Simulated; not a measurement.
# Lu_Zn (−1) in a 72-atom cell of ZnO (P6_3mc), part 2 of 2

How does the lattice of ZnO (P6_3mc) respond to Lu_Zn at charge −1, and which states lie at the filling edge? The model is a cell of 72 host atoms with 1 Zn taken out and 1 Lu put in.

Plane-wave PAW DFT, r2SCAN; relaxation and single points of a defect supercell at fixed charge in a uniform background.

So far: The starting structure; Relaxation, r2SCAN.

**3. Single point on the relaxed structure**

Level of this step: plane-wave PAW DFT, r2SCAN; single point of a charged defect supercell on the structure relaxed with r2SCAN; PAW set soft_1.

Defect states can disperse in a cell of this size, so the energy is taken again at a 2×2×2 shifted mesh, on the relaxed structure. This run also reports how far each state near the gap is spread, and the spin density at the nuclei.

The sampling is now a 2×2×2 shifted mesh.

Contents of qm1_M2.point/input.yaml:

```yaml
crystal:
  checkpoint: "../qm1_M2.relax.run"
  host: checkpoint
total_charge: -1
basis:
  ecutwfc: 500
  xc_grid: 2
hamiltonian:
  xc: r2scan
  pseudopotentials: { kind: paw, paw: { folder: soft_1 } }
kpoints:
  mp_grid: { grid: [2, 2, 2], shift: [0.5, 0.5, 0.5] }
magnetization:
  spin_polarized: true
  initial_magnetization: 2
  spin_locking: { lock_magnetization: hard }
scf:
  occupations: { method: fermi_dirac, width: 0.01 }
  max_iter: 100
output:
  forces: true
  eigenvalues: true
  charged_corrections:
    epsilon: [5.3, 5.3, 5.34]
    static_epsilon: [10.07, 10.07, 10.93]
    defect_position: [0.444444, 0.555556, 0.500209]
  eigenstates: { localisation: true }
  populations: true
  efg: {}
checkpoint:
  read: "../qm1_M2.relax.run"
  write: "../qm1_M2.point.run"
  compress: false
  write_wavefunctions: false
  write_every: 100000
```

Command:

```
$ dft run input.yaml --threads 4 --pin off --max-ram 15073MiB --backend cpu --events-out ev --progress --plain --runs-dir out
```

Numbers of over 12 decimals in the logs are rounded to 6 here.

The log of the run:

```text
[...]
crystal.checkpoint: the structure is that of <dir>, a `relax` run, at its step 6: its result, under r2scan at a charge of -1 e; 72 atoms read, 0 with a starting moment; crystal.structure_sha256 for this input is
Lu: projections on atomic orbitals take those of the free atom [Kr 4d10] 4f14 5s2 5p6 5d1 6s2, of charge +0.00 (hamiltonian.pseudopotentials.projection_atoms); the dataset's partial waves leave at most 4.6e-5 of an orbital's norm unspanned inside its sphere
Lu: output.efg is read without spin–orbit coupling, which moves field gradients at and beside such atoms by some per cent and up to a factor of two; PAW files take it under magnetization.noncollinear and magnetization.spin_orbit
[...]
Crystal: 72 atoms, lattice volume = 850.248 Å³
Basis set: ecut = 500 eV, 21561 PW (Γ), exchange–correlation on 144×144×160 points (8 copies of the dense FFT grid, shifted against one another)
Bands: 404, of which v1, the nominal top of the filled ones, is band 331 counted from 1 (330 counted from 0)
Symmetry: 1 space group operations
[...]
k-points: 4 of 8 (time reversal used)
[...]
Stability of the state it starts from, as read at its close in the collinear treatment: not read, because the mixer in use, unlike msr1, does not test its closes by its own steps (another_mixer); its run was given moments
Starting moments: Σ|m| = 2 μB on 72 of 72 sites; this step starts from the density that it was given
[...]
SCF iter  11: F=-151628.851446 eV  HF=-151628.851446 eV  |F-HF|=7.71e-9  |Δ(HF+E_count)|=   5.91e-9  Δρ=1.30e-6 (↑1.23e-6 ↓1.30e-6)  dr2=3.34e-8  dr2_τ=2.05e-10  dr2_m=5.71e-10  M=2.000 μB ∫|m|=2.065 μB  ethr=1.43e-11  ⟨swp⟩=4.2  Hψ=11562  notcnv=0
SCF 1 converged in 11 iterations: F = -151628.851446 eV  dr2 = 3.34e-8
[...]
this state was not tested for a lower state beside it, because the mixer in use, unlike msr1, does not test its closes by its own steps (another_mixer; see scf.mixing.algorithm and scf.lower_state_search)
SCF converged after 11 iterations
Magnetization: 2.0000 μB (332.0000 up, 330.0000 down)
Absolute magnetization: 2.0914 μB (∫|ρ↑−ρ↓|, with the PAW one-centre terms)
[...]
Per-site moments (μB) at R_I (Å): [(0.00420062, 0.809717), (0.00314715, 0.807871), (0.024039, 0.808993), [... 69 left out ...]
Free energy (F): -151628.851446 eV
[...]
Internal energy: -151628.851055 eV  (E = F + TS)
E sigma→0 (E₀):  -151628.851251 eV
Entropy (-TS):   -0.000390 eV (-0.005 meV/atom)
Fermi energy:    9.947777 (↑ 10.668081, ↓ 8.229525) eV
[...]
--- Forces (eV/Å), atoms counted from 1 ---
  atom   1  Zn    -0.02516946     0.02159150    -0.01855705
  atom   2  Zn    -0.04394150     0.01510325     0.02293932
  [... 6 atoms left out ...]
  atom   9  Zn    -0.04557643    -0.00251001    -0.02523367
  [... 1 atom left out ...]
  atom  11  O      0.05554778    -0.02421470     0.02685794
  [... 23 atoms left out ...]
  atom  35  O     -0.00626507     0.01038869     0.00229756
  atom  36  O      0.08279402    -0.03422855     0.03887669
  atom  37  Zn    -0.02848382     0.05007832    -0.01177980
  atom  38  Lu    -0.06479669     0.04222120     0.00261771
  [... 1 atom left out ...]
  atom  40  O      0.06708868    -0.05963149    -0.00099949
  atom  41  Zn    -0.04211179     0.04104669    -0.02014614
  [... 1 atom left out ...]
  atom  43  O      0.05417557    -0.03561013     0.01606393
  [... 1 atom left out ...]
  atom  45  Zn    -0.02569283     0.00344531     0.02003703
  [... 27 atoms left out ...]
  max |Σ_I F_I| component: 1.40e-2 eV/Å
--- PAW observables at the nuclei: V_zz in 10²¹ V/m², potentials from the cell's mean, atoms counted from 1 ---
  [... 16 lines on atoms farther from the defect left out ...]
  atom   9  Zn V_zz =    +3.329058   η = 0.6296   by run symmetry: allowed
            electrostatic potential = -3946.039585 V   contact ρ = 169867.253229 e/Å³   contact ρ_s (e/Å³): all electrons +1.096595, valence +1.099883
  [... 2 lines on atoms farther from the defect left out ...]
  atom  11  O  V_zz =    -4.313602   η = 0.1319   by run symmetry: allowed
[...]
atom  35  O  V_zz =    -4.360932   η = 0.1374   by run symmetry: allowed
[...]
atom  36  O  V_zz =    -0.212192   η = 0.4287   by run symmetry: allowed
[...]
atom  37  Zn V_zz =    +2.642513   η = 0.3118   by run symmetry: allowed
[...]
atom  38  Lu V_zz =    +5.278213   η = 0.4584   by run symmetry: allowed
[...]
atom  40  O  V_zz =    -3.952147   η = 0.0452   by run symmetry: allowed
[...]
atom  41  Zn V_zz =    +3.344631   η = 0.6332   by run symmetry: allowed
[...]
atom  43  O  V_zz =    -4.298491   η = 0.1302   by run symmetry: allowed
[...]
atom  45  Zn V_zz =    +2.160142   η = 0.4284   by run symmetry: allowed
[...]
F Makov-Payne    = n/a  (the rows are of the electrons' constant alone; dft place-levels tells what screens the charge)
[...]
--- Band table (eV; the first three rows and the last of 8) ---
[...]
[... further k-points left out ...]
--- Löwdin populations: 72 sites ---
  site symbol       q [e]    m [muB]
     0     Zn     10.5530     0.0387
     1     Zn     10.5470     0.0285
  [... 6 atoms left out ...]
     8     Zn     10.5311     0.0247
  [... 1 atom left out ...]
    10      O      7.1037     0.0172
  [... 23 atoms left out ...]
    34      O      7.1044     0.0207
    35      O      7.2935     0.0211
    36     Zn     10.5559     0.0450
    37     Lu     24.2090     0.0515
  [... 1 atom left out ...]
    39      O      7.1045     0.0190
    40     Zn     10.5321     0.0251
  [... 1 atom left out ...]
    42      O      7.1039     0.0172
  [... 1 atom left out ...]
    44     Zn     10.5342     0.0255
  [... 27 atoms left out ...]
  spilling = 0.008919 (of n_electrons = 662.000000)
```

Wall time 8.9 min (4 threads of Arm Neoverse V2, shared host); peak memory 8.4 GiB; 33 min of CPU time.

Reading the cycles: dr2 is the Hartree energy of the density residual (eV), the measure of convergence; HF is the Harris–Foulkes estimate of the energy, which meets the free energy F at convergence.

Under r2SCAN at a 2×2×2 shifted mesh the largest force component on this structure is 0.08 eV/Å.

From eigenstates.tsv, first k-point; energies on the run's zero. The participation number counts the atoms that a state is spread over, of 72; bands count from 0.

```tsv
spin	band	energy (eV)	occupation	participation	largest share on	share
down	324	6.768	1.00	50.7	O4	0.05
down	325	6.827	1.00	54.8	O23	0.04
down	326	6.844	1.00	52.3	O63	0.03
down	327	6.854	1.00	54.4	O44	0.04
down	328	6.988	1.00	55.6	O55	0.03
down	329	7.061	1.00	52.3	O55	0.04
down	330	9.873	0.00	71.0	O3	0.02
down	331	10.717	0.00	58.8	Zn22	0.03
down	332	10.787	0.00	59.5	Zn13	0.02
down	333	11.042	0.00	69.9	O64	0.02
down	334	11.634	0.00	56.7	O3	0.03
up	326	6.806	1.00	52.6	O63	0.04
up	327	6.817	1.00	54.2	O44	0.04
up	328	6.948	1.00	55.8	O55	0.03
up	329	7.025	1.00	52.3	O55	0.04
up	330	9.789	1.00	70.8	O3	0.02
up	331	10.617	0.99	58.5	Zn22	0.03
up	332	10.719	0.01	59.6	Zn13	0.02
up	333	10.959	0.00	69.7	O64	0.02
up	334	11.537	0.00	56.6	O3	0.03
up	335	11.644	0.00	57.9	O52	0.03
up	336	12.421	0.00	62.8	O36	0.03
```

Under r2SCAN at the first k-point of a 2×2×2 shifted mesh, the highest filled state is spin up, spread over 58 of 72 atoms, and the lowest empty one, 0.74 eV below it, is spin down, spread over 71 of 72 atoms.

Valence electrons by atom (Löwdin), nearest atoms first, with the excess over far atoms of the same element, which can also hold differences between inequivalent host sites (the log counts sites from 0):

```tsv
atom	distance from the centre (Å)	electrons	excess
Lu38	0.06	24.209	-
O40	2.04	7.104	-0.221
O43	2.08	7.104	-0.222
O11	2.09	7.104	-0.222
O35	2.11	7.104	-0.221
O36	3.10	7.293	-0.032
Zn41	3.28	10.532	-0.017
Zn37	3.29	10.556	0.007
```

The atoms' spheres hold 0.88 of the 2 μB, none over 0.03 μB.

Isotropic hyperfine couplings from the contact spin densities (Fermi contact term with core polarisation, no dipolar part), the largest:

```tsv
atom	isotope	distance from the centre (Å)	contact spin density (e/Å³)	A (MHz)
Lu38	175Lu	0.06	3.00	113.5
O67	17O	3.77	1.24	-55.7
O3	17O	3.79	1.23	-55.5
O32	17O	3.79	1.17	-52.3
O39	17O	4.99	1.14	-51.3
O64	17O	3.78	1.13	-50.7
O24	17O	5.93	1.12	-50.5
Zn22	67Zn	5.60	2.16	44.9
O60	17O	4.60	0.983	-44.1
O28	17O	4.61	0.956	-42.9
```

From the caveats of place-levels on the r2SCAN run of this state at a 2×2×2 shifted mesh, each cut to its opening words:

- charge −1 (2 μB): it parts from the run at its places by a charge that spreads by about 4 Å along one vector (1.5 Å or more is wide), by its potential at epsilon [5.3, 5.3, [...]
- charge −1 (2 μB): its alignment with the host at atomic sites is doubtful: the mean over the far sites moves by -0.0859 eV from their farther parts to their nearer, more than [...]
- charge −1 (2 μB): its displacements don't fall off away from the defect: farther atoms stand 0.021 Å off the host's places
- charge −1 (2 μB): its moments are held at its close (magnetization.spin_locking), by a field of 0.671 eV a Bohr magneton, and its energy and levels are of the state that this [...]
- charge −1 (2 μB): flagged: stability check not made

**4. What came out**

```yaml
charge: −1
total_moment: 2.00 μB, locked in the input
energy_over_the_lowest_state_of_this_charge_uncorrected: 1.07 eV
energy_gained_in_the_first_finished_relaxation_of_this_state_as_set_up: 1.62 eV, from the randomly displaced start
largest_displacement_from_the_ideal_sites: 0.14 Å
neighbours_of_lu38: O 2.08, O 2.08, O 2.08, O 2.09, O 3.05, Zn 3.24, Zn 3.25, Zn 3.26, Zn 3.29, Zn 3.29, Zn 3.30, Zn 3.30 Å
move_of_lu38_off_its_site: 0.06 Å
highest_filled_state_at_the_first_k_point: spin up, spread over 58 of 72 atoms
lowest_empty_state_at_the_first_k_point: 0.74 eV below it, spin down, spread over 71 of 72 atoms
```

**Reading.** At charge −1 the cell relaxes by 1.62 eV from its start (a figure that depends in part on that start) in its first finished relaxation; after the last one (r2SCAN) atoms stand up to 0.14 Å from the ideal sites; at the first k-point the highest filled state is spread over 58 of 72 atoms and the lowest empty one lies 0.74 eV below it. place-levels (r2SCAN) holds charge −1 at 0 μB (lowest) and 2 μB (1.07 eV over the lowest), and puts (0/−1) at 1.26 eV (with band filling) above the valence top, with a gap of 1.23 eV. Another run of this charge, with another spin or start, lies 1.07 eV lower under r2SCAN at a 2×2×2 shifted mesh, so this is not the ground state. The energy fell by 1.618 eV from the randomly displaced start; against the sites as typed, O35 ends farthest off, by 0.14 Å, once the mean shift is taken out. Under r2SCAN the spin or a carrier reads as spread out; as far as it is, those hyperfine couplings shrink as the cell grows and aren't those of a centre alone. Limits: r2SCAN makes the gap too small and tends to spread out bound carriers; spin–orbit coupling, which can matter with heavy atoms, is left out.

[Logs are printed without paths, hosts, clocks, repeated set-up lines and the standing remarks that a program may print on its own settings, such as how far it seeks lower states.]

[Hosts, paths, dates, database ids (printed as entryN), source tags and the programs' standing remarks are cut or masked in the printed files.]

[A defect's name tells the site on which it was built; relaxed atoms can leave that site.]

[For some hosts the program warned that the k-mesh of the response run may be too coarse for force constants and the static dielectric constant; such warnings are not shown here.]
